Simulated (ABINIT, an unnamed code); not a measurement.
# TlCl (Fm-3m): from the cell to the phonon bands, part 4 of 4

How does TlCl (Fm-3m) vibrate, and is this structure a minimum?

ABINIT 10.8.3; DFT LDA, scalar-relativistic, plane waves, HGH norm-conserving pseudopotentials.

So far, lowest frequency on the path (cm⁻¹): step 8 (interpolated phonon bands) -47.6.

## (11) A second program

The same cell goes through another code, with its own cutoff. The potentials differ.

This step: DFT LDA, scalar-relativistic, plane waves, PseudoDojo norm-conserving pseudopotentials (unnamed code).

Contents of input.yaml:

```yaml
crystal:
  lattice:
    - [-3.0545418282, 0.0, 3.0545418282]
    - [0.0, 3.0545418282, 3.0545418282]
    - [-3.0545418282, 3.0545418282, 0.0]
  atoms:
    - { symbol: Tl, position: [0.0, 0.0, 0.0] }
    - { symbol: Cl, position: [0.5, 0.5, 0.5] }
kpoints:
  mp_grid: { grid: [6, 6, 6] }
hamiltonian:
  xc: lda
  pseudopotentials: { kind: nc, accuracy: standard }
scf:
  occupations: { method: fixed }
output:
  eigenvalues: true
phonons:
  method: dfpt
  dielectric: true
  rigid_motions: translations
  qmesh: [2, 2, 2]
  temperatures: { t_max: 1000, t_step: 50 }
  qpath:
    path:
      - [[0.0, 0.0, 0.0], [0.0, 0.5, 0.5], [0.0, 0.625, 0.375]]
      - [[-0.375, 0.375, 0.0], [0.0, 0.0, 0.0], [0.0, 0.5, 0.0], [-0.25, 0.5, 0.25], [0.0, 0.5, 0.5]]
    npoints: 10
```

The run is started by

```console
$ dft run input.yaml --threads 2 --pin off --max-ram 4096MiB --backend cpu --events-out ev --progress --plain --runs-dir out
```

The log of the run:

```text
Engine: dft, aarch64-unknown-linux-gnu
Pseudopotentials: kind: nc
Pseudopotential: Tl, nc, valence charge 13, recommended cutoff 843.552974 eV (normal), Tl.nc.paw (PseudoDojo's, or run here from an input of PseudoDojo's; its table is named by hamiltonian.pseudopotentials.accuracy)
Pseudopotential: Cl, nc, valence charge 7, recommended cutoff 761.918815 eV (normal), Cl.nc.paw (PseudoDojo's, or run here from an input of PseudoDojo's; its table is named by hamiltonian.pseudopotentials.accuracy)
Functional definition: SPW92
  exchange = slater_x
  correlation = pw_c
Crystal: 2 atoms, lattice volume = 56.999 Å³
Basis set: ecut = 843.552974 eV, 3143 PW (Γ), exchange–correlation on 90×90×90 points (8 copies of the dense FFT grid, shifted against one another)
Bands: 14, of which v1, the nominal top of the filled ones, is band 10 counted from 1 (9 counted from 0)
Symmetry: 48 space group operations
k-points: 30 of 216 (irreducible under 8 space group operations, time reversal used)
Non-local potential: Tl, projectors of the file, l = 0: 2, l = 1: 2, l = 2: 2
Non-local potential: Cl, projectors of the file, l = 0: 2, l = 1: 2, l = 2: 2
Initial density: superposition of atomic densities (chi_scale 0.1, normalization cell, long waves kept (reshape's long-wave potential 0.00 eV rms))
Initial wavefunctions: pseudopotential atomic-orbital guess
Functional: x = slater, c = lda
SCF iter   1: F=—  HF=-2099.836296 eV  |F-HF|=—  |Δ(HF+E_count)|=         —  Δρ=4.57e-2  dr2=2.09e0  ethr=3.10e-3  ⟨swp⟩=5.1  Hψ=2244  notcnv=0  defer=41
preconditioner: auto → none  [insulator: Δε(μ)=1.088 eV  Ē_g=13.858 eV  n_scr=14 (ndim 8)  ℏωp=22.0 eV  f_vac=0.000  ε∞_Penn≈3.5]
SCF iter   2: F=—  HF=-2099.144878 eV  |F-HF|=—  |Δ(HF+E_count)|=   6.91e-1  Δρ=1.66e-2  dr2=2.41e-1  ethr=3.10e-3  ⟨swp⟩=3.0  Hψ=1159  notcnv=0  defer=29
SCF iter   3: F=—  HF=-2099.066885 eV  |F-HF|=—  |Δ(HF+E_count)|=   7.80e-2  Δρ=3.91e-3  dr2=8.06e-3  ethr=1.21e-3  ⟨swp⟩=3.1  Hψ=872  notcnv=0  defer=51
SCF iter   4: F=—  HF=-2099.064820 eV  |F-HF|=—  |Δ(HF+E_count)|=   2.07e-3  Δρ=8.92e-4  dr2=4.62e-4  ethr=4.03e-5  ⟨swp⟩=2.8  Hψ=709  notcnv=0  defer=54
SCF iter   5: F=—  HF=-2099.064771 eV  |F-HF|=—  |Δ(HF+E_count)|=   4.89e-5  Δρ=1.02e-4  dr2=4.29e-6  ethr=2.31e-6  ⟨swp⟩=2.4  Hψ=647  notcnv=0  defer=54
SCF iter   6: F=—  HF=-2099.064772 eV  |F-HF|=—  |Δ(HF+E_count)|=   1.32e-6  Δρ=1.77e-5  dr2=2.48e-7  ethr=2.14e-8  ⟨swp⟩=2.3  Hψ=701  notcnv=0  defer=40
SCF iter   7: F=—  HF=-2099.064820 eV  |F-HF|=—  |Δ(HF+E_count)|=   4.77e-5  Δρ=2.28e-6  dr2=3.14e-9  ethr=1.24e-9  ⟨swp⟩=2.0  Hψ=720  notcnv=0  defer=21
SCF iter   8: F=—  HF=-2099.064820 eV  |F-HF|=—  |Δ(HF+E_count)|=   1.09e-9  Δρ=5.09e-7  dr2=1.74e-10  ethr=1.57e-11  ⟨swp⟩=2.3  Hψ=684  notcnv=0  defer=21
SCF iter   9: F=-2099.064820 eV  HF=-2099.064820 eV  |F-HF|=2.27e-12  |Δ(HF+E_count)|=  6.00e-11  Δρ=6.45e-8  dr2=3.22e-12  ethr=1.00e-12  ⟨swp⟩=11.0  Hψ=3366  notcnv=0
SCF 1 converged in 9 iterations: F = -2099.064820 eV  dr2 = 3.22e-12
NSCF: frozen V_eff on 3 k-points
DFPT response loops at Γ: preconditioner auto → none (the input reference at scf.mixing.eps_inf says where Resta's filter doesn't serve); β = 0.50; Broyden in place of MSR1
── the response to a field inside a basis, on 8×8×8 k-points: an SCF that follows is theirs, and a resumed run solves both again ──
Bands: 11, of which v1, the nominal top of the filled ones, is band 10 counted from 1 (9 counted from 0)
k-points: 60 of 512 (irreducible under 12 space group operations)
Initial density: handed on by an earlier stage of this run
Initial wavefunctions: pseudopotential atomic-orbital guess (no wavefunctions were taken with the density)
Eigensolver: Dense (60 Hₖ)
SCF iter   1: F=—  HF=-2099.063069 eV  |F-HF|=—  |Δ(HF+E_count)|=         —  Δρ=7.28e-5  dr2=8.55e-7  ethr=1.00e-1
preconditioner: auto → none  [insulator: Δε(μ)=1.830 eV  Ē_g=11.128 eV  n_scr=14 (ndim 8)  ℏωp=22.0 eV  f_vac=0.032  ε∞_Penn≈4.9]
SCF iter   2: F=—  HF=-2099.063069 eV  |F-HF|=—  |Δ(HF+E_count)|=   1.67e-7  Δρ=3.59e-5  dr2=1.13e-7  ethr=4.27e-9
SCF iter   3: F=-2099.063069 eV  HF=-2099.063069 eV  |F-HF|=2.12e-8  |Δ(HF+E_count)|=   7.38e-8  Δρ=1.66e-5  dr2=2.38e-8  ethr=5.67e-10
SCF 1 converged in 3 iterations: F = -2099.063069 eV  dr2 = 2.38e-8
DFPT response loops at Γ: mixed as the last ones told, above
WARN: field response: ε∞ stands inside a basis, on 8×8×8 points; the force constants stand on the 6×6×6 k-mesh, whose period is 12.45 times the interband length at k = (0.0000, 0.0000, -0.5000), direct gap 1.544 eV, under 14: take them and everything formed from them as unconverged, and compare with a denser kpoints.mp_grid
NSCF: frozen V_eff on 16 k-points
NSCF: frozen V_eff on 136 k-points
DFPT response loops at q = (0, 0, -0.5) (fractional): preconditioner auto → Resta (q_TF=auto, 2.291 Å⁻¹)  ε∞=6.2 (no band partly filled); β = 1.00, the filter's whole step (`scf.mixing.beta` (0.50) is not read by the response loops at its default; to damp them type it under 1.00, their step now; it binds the ground state too); Broyden in place of MSR1
NSCF: frozen V_eff on 92 k-points
DFPT response loops at q = (0, -0.5, -0.5) (fractional): mixed as the last ones told, above
SCF converged after 9 iterations
Free energy (F): -2099.064820 eV
Harris-Foulkes:  -2099.064820 eV  (|F-HF|=2.27e-12)
Internal energy: -2099.064820 eV  (E = F + TS)
E sigma→0 (E₀):  -2099.064820 eV
Fermi energy:    5.752229 eV
--- Per-component energies (eV) ---
  E_band       = -41.196738
  E_kinetic    = 1004.882492
  E_local      = -1229.920241  (includes V_loc(G=0)·N_el)
  E_nonlocal   = -224.123411
  E_hartree    = 398.647521
  E_xc         = -636.854494
  E_vxc        = -389.330607  (∫ρ·V_xc dr)
  E_ewald      = -1411.696687
  E_smearing   = -0.000000  (= −TS)
  E_closure    = -0.000000  (closes the sum)
  Σ components = -2099.064820   (vs F -2099.064820, Δ=0.00e0)
--- Band table (eV; the first three rows and the last of 30) ---
  k-point 0: bands = [... 6 lower, 1.1594, 3.0335, 3.0335, 3.0335, 12.8061, 12.8061, 12.8061, 14.0421]
  k-point 1: bands = [... 6 lower, 0.5636, 3.1025, 3.1025, 3.7763, 10.6740, 11.6969, 11.6969, 13.9185]
  k-point 2: bands = [... 6 lower, -0.1742, 3.2507, 3.2507, 4.9608, 8.4350, 10.4308, 10.4308, 14.2056]
  k-point 29: bands = [... 6 lower, 1.3774, 1.6607, 2.4128, 2.4128, 10.6142, 11.3400, 12.0478, 12.0478]
--- Phonons (Γ-DFPT): 2 representative perturbations + reference, on 30 of 216 k-points (Σ response iterations 6) ---
  k mesh reduced under 8 symmetry operations, with k and −k counted as one. Each operation leaves every solved perturbation unchanged. A smaller set is not considered because the run solves the response to a homogeneous field
  ASR residual: 8.398e-5 → 0.000e0 eV/Å²; symmetrization residual: 3.876e-6 eV/Å²
  ASR residual per site (eV/Å²): 8.40e-5 6.48e-5
  Γ frequencies (cm⁻¹): 0.00 0.00 0.00 103.33 103.33 103.33
  ε∞ (high-frequency dielectric tensor):
        5.474967     0.000000    -0.000000
        0.000000     5.474967     0.000000
       -0.000000     0.000000     5.474967
  ε⁰ (static dielectric tensor: ions relaxed, cell fixed):
       15.665130     0.000000    -0.000000
        0.000000    15.665130     0.000000
       -0.000000     0.000000    15.665130
  ε⁰ − ε∞ (ionic part):
       10.190163     0.000000    -0.000000
        0.000000    10.190163     0.000000
       -0.000000     0.000000    10.190163
  softest optical mode at Γ: 103.33 cm⁻¹; the repairs (sum rule, projections) moved no ω² at Γ by more than (0.82 cm⁻¹)²
  Born effective charges Z* (e; rows j = field, columns β = displacement):
    site 0:
         1.95122   -0.00000    0.00000
         0.00000    1.95122   -0.00000
        -0.00000   -0.00000    1.95122
    site 1:
        -1.95122    0.00000   -0.00000
        -0.00000   -1.95122    0.00000
         0.00000    0.00000   -1.95122
  Z* charge neutrality: 1.551e-3 e pre-enforcement
  solved inside a basis spanned on kpoints, on 8×8×8 k-points, its susceptibility summed on 10×10×10: ε∞ is read to err by 1.7e-2, Z* by 1.5e-2 e (field_mesh: kpoints solves on kpoints); Z* is corrected for what the basis lacks
  optical modes at Γ without the LO–TO term, one row a degenerate level:
      ω (cm⁻¹)  modes    IR ((D/Å)²/amu)
        103.33      3             8.7226
  optical modes at Γ + LO–TO along q̂ = [1.0000, 0.0000, 0.0000]:
      ω (cm⁻¹)  modes    IR ((D/Å)²/amu)
        103.33      2             5.8151
        174.78      1             2.9075
  optical modes at Γ + LO–TO along q̂ = [0.0000, 1.0000, 0.0000]:
      ω (cm⁻¹)  modes    IR ((D/Å)²/amu)
        103.33      2             5.8151
        174.78      1             2.9075
  optical modes at Γ + LO–TO along q̂ = [0.0000, 0.0000, 1.0000]:
      ω (cm⁻¹)  modes    IR ((D/Å)²/amu)
        103.33      2             5.8151
        174.78      1             2.9075
--- Phonons (arbitrary-q DFPT): 3 irreducible q on the 2×2×2 mesh ---
  q = [0.0000, 0.0000, 0.0000] (star 1, of the zone-centre solve; hermiticity 6.54e-6, symmetrization 4.42e-14): -0.00 0.00 0.00 103.33 103.33 103.33
  q = [0.0000, 0.0000, -0.5000] (star 4, 2 solved perturbations on 68 of 216 k-point pairs; hermiticity 6.97e-13, symmetrization 1.79e-12): 43.30 43.30 75.33 141.36 141.36 174.31
  q = [0.0000, -0.5000, -0.5000] (star 3, 4 solved perturbations in 152 linear systems a pass and spin channel, the states on 46 of 216 k-point pairs; hermiticity 1.91e-6, symmetrization 2.38e-12): -34.04 -13.50 -13.50 85.86 96.80 96.80
  sum rule: each row above includes the acoustic sum rule's correction from the zone centre's row sums; it moved no ω² by more than (0.71 cm⁻¹)²
  mesh force constants: q→R imaginary residual 3.95e-17; ASR residual 8.398e-5 → 0.000e0 eV/Å²; symmetrization residual 1.776e-15 eV/Å²
  interpolated dispersion: 63 rows × 6 modes
  density of states and harmonic sums: on the 18×18×18 q-mesh, interpolated from the force constants of a 2×2×2 supercell (with the dipole–dipole term)
  largest difference from the sums on the solved wave vectors: F 3.84e-1 eV, S 5.11e-4 and C_V 1.27e-4 eV/K
  zero-point energy: 0.031470 eV/cell   skipped modes (ω ≤ 0): 16, of them read as no rigid motion or as one in doubt: 13 (2.932e-2 modes/cell left out, lowest -34.04 cm⁻¹)   left out of the sums: 4.97e-3 of the cell's modes: C_V's classical limit lies that fraction below 3 k_B per atom; for a crystal, a wire or a layer, F and S can be off by more, and a phonons.interpolated_qmesh denser along its periods is the remedy for the sampling
```

Elapsed: 1.8 min, on 2 threads of Arm Neoverse N1, shared host; peak memory 0.62 GiB.

This step gave:

```
gap on the k-mesh                                                  : 1.544 eV
sum-rule residual before enforcement                               : 8.40e-5 eV/Å²
miss of the charge sum rule                                        : 0.001551 e
estimated error of the dielectric tensor                           : 0.01673
estimated error of the Born charges                                : 0.01453 e
lowest frequency on the path                                       : -34.04 cm⁻¹
share of modes beyond 3i cm⁻¹ on the dense interpolated mesh       : 0.0039
highest optical zone-centre mode (no LO-TO term)                   : 103.3 cm⁻¹
lowest optical zone-centre mode                                    : 103.3 cm⁻¹
mean high-frequency dielectric constant                            : 5.475
largest Born charge in size (third of the trace)                   : 1.951 e
mean static dielectric constant                                    : 15.67
highest mode moved by the LO-TO term                               : 174.8 cm⁻¹
lowest mode on the q mesh (acoustic ones at the zone centre apart) : -34.04 cm⁻¹
```

Transverse modes. Infrared lines, with heights relative to the strongest:

```tsv
position (cm⁻¹)	label	IR intensity ((D/Å)²/amu), degenerate modes summed, relative
103	T1u	100
```

The log warns that the force constants on this k mesh are to be taken as unconverged.

## (12) The two compared: ABINIT HGH and the unnamed code, PseudoDojo

Worked out from the results:

```
root-mean-square difference             : 22.47 cm⁻¹
largest difference                      : 33.62 cm⁻¹
root-mean-square difference on the path : 19.6 cm⁻¹
largest difference on the path          : 39.5 cm⁻¹
```

The 12 of 15 modes that differ most. Frequencies side by side:

```tsv
q (reciprocal lattice)	mode	ABINIT HGH (cm⁻¹)	unnamed code, PseudoDojo (cm⁻¹)
0 0 0	4	77.79	103.3
0 0 0	5	77.79	103.3
0 0 0	6	77.79	103.3
0.5 0 0	4	124.7	141.4
0.5 0 0	5	124.7	141.4
0.5 0 0	6	160.8	174.3
0.5 0.5 0	1	-46.16	-34.04
0.5 0.5 0	2	11.44	-13.5
0.5 0.5 0	3	11.44	-13.5
0.5 0.5 0	4	52.94	85.86
0.5 0.5 0	5	63.18	96.8
0.5 0.5 0	6	63.18	96.8
```

The two runs side by side. Further quantities:

```tsv
quantity	ABINIT HGH	unnamed code, PseudoDojo
mean ε∞	5.876	5.475
largest Born charge in size (e; the first before, the second after the charge sum rule)	1.988	1.951
```

At the solved wavevectors the largest difference (acoustic modes at Γ apart) is 21 % of the highest mode, but 53 % of the mode at 63 cm⁻¹ on which it sits; ε∞ differs by 7.3 %.

## (13) Outcome

* space group after relaxation: Fm-3m
* volume per atom: 28.5 Å³
* highest optical zone-centre mode (no LO-TO term): 77 cm⁻¹
* highest mode moved by the LO-TO term (probably not converged in the k mesh): 157.9 cm⁻¹
* mean high-frequency dielectric constant (probably not converged in the k mesh): 5.88
* largest Born charge in size (third of the trace) (probably not converged in the k mesh): 1.99 e
* mean static dielectric constant (probably not converged in the k mesh): 24.7
* q mesh: 2×2×2
* lowest mode on the q mesh (acoustic ones at the zone centre apart): -46.2 cm⁻¹
* imaginary modes on the q mesh: yes
* largest difference from the unnamed code, PseudoDojo: 33.6 cm⁻¹

TlCl (Fm-3m) is unstable: a mode solved on the 2×2×2 mesh is imaginary, 46i cm⁻¹; its spectrum reaches 161 cm⁻¹. At the LDA level the optical modes of TlCl (Fm-3m) at the zone centre (no LO-TO term) lie at 77 cm⁻¹. On other potentials, and in a cell that was not relaxed for them, the second run differs strongly on some modes. Along the directions run, the highest mode that the macroscopic field moves lies at 158 cm⁻¹. Lattice motion raises the mean dielectric constant from 5.876 to 24.70. ε∞, the Born charges and what follows from them are probably not converged in the k mesh. The Lyddane-Sachs-Teller relation holds: (ωLO/ωTO)² is 4.20 and ε₀/ε∞ is 4.20. The most unstable solved mode lies at q = (0.5, 0.5, 0), on the zone boundary, so the distortion that it points to doubles the cell. ABINIT HGH and the unnamed code, PseudoDojo differ by 22.5 cm⁻¹ in the root mean square and by 33.6 cm⁻¹ at most, 20.9 % of the highest mode compared (acoustic modes at Γ left out; ABINIT's values are those before the sum rule); the two use different potentials, and the cell was not relaxed for the second set. The mean ε∞ is 5.876 against 5.475: the first is summed on the ground state's k mesh, while the unnamed code refines the mesh of its field response, and the potentials differ. These are harmonic frequencies at zero temperature: anharmonic shifts and linewidths and thermal expansion are left out. Spin-orbit coupling is left out, which can matter for the heavy elements here. The HGH files keep few electrons and have no core correction, which is cheap but rough for Tl. The unnamed code's log warns that force constants on this k mesh are to be taken as unconverged, an error that the frequencies of both programs share. The q mesh stands for a supercell only 8.6 Å across, so branches between the solved wavevectors are rough. The structure comes from a database and need not be the phase that is stable at ambient conditions.

[Host names and launcher messages were left out of these logs when they were recorded.]

[Logs are printed without paths, hosts, clocks, repeated set-up lines and the standing remarks that a program may print on its own settings, such as how far it seeks lower states.]

[Hosts, paths, dates, database ids (printed as entryN), source tags and the programs' standing remarks are cut or masked in the printed files.]
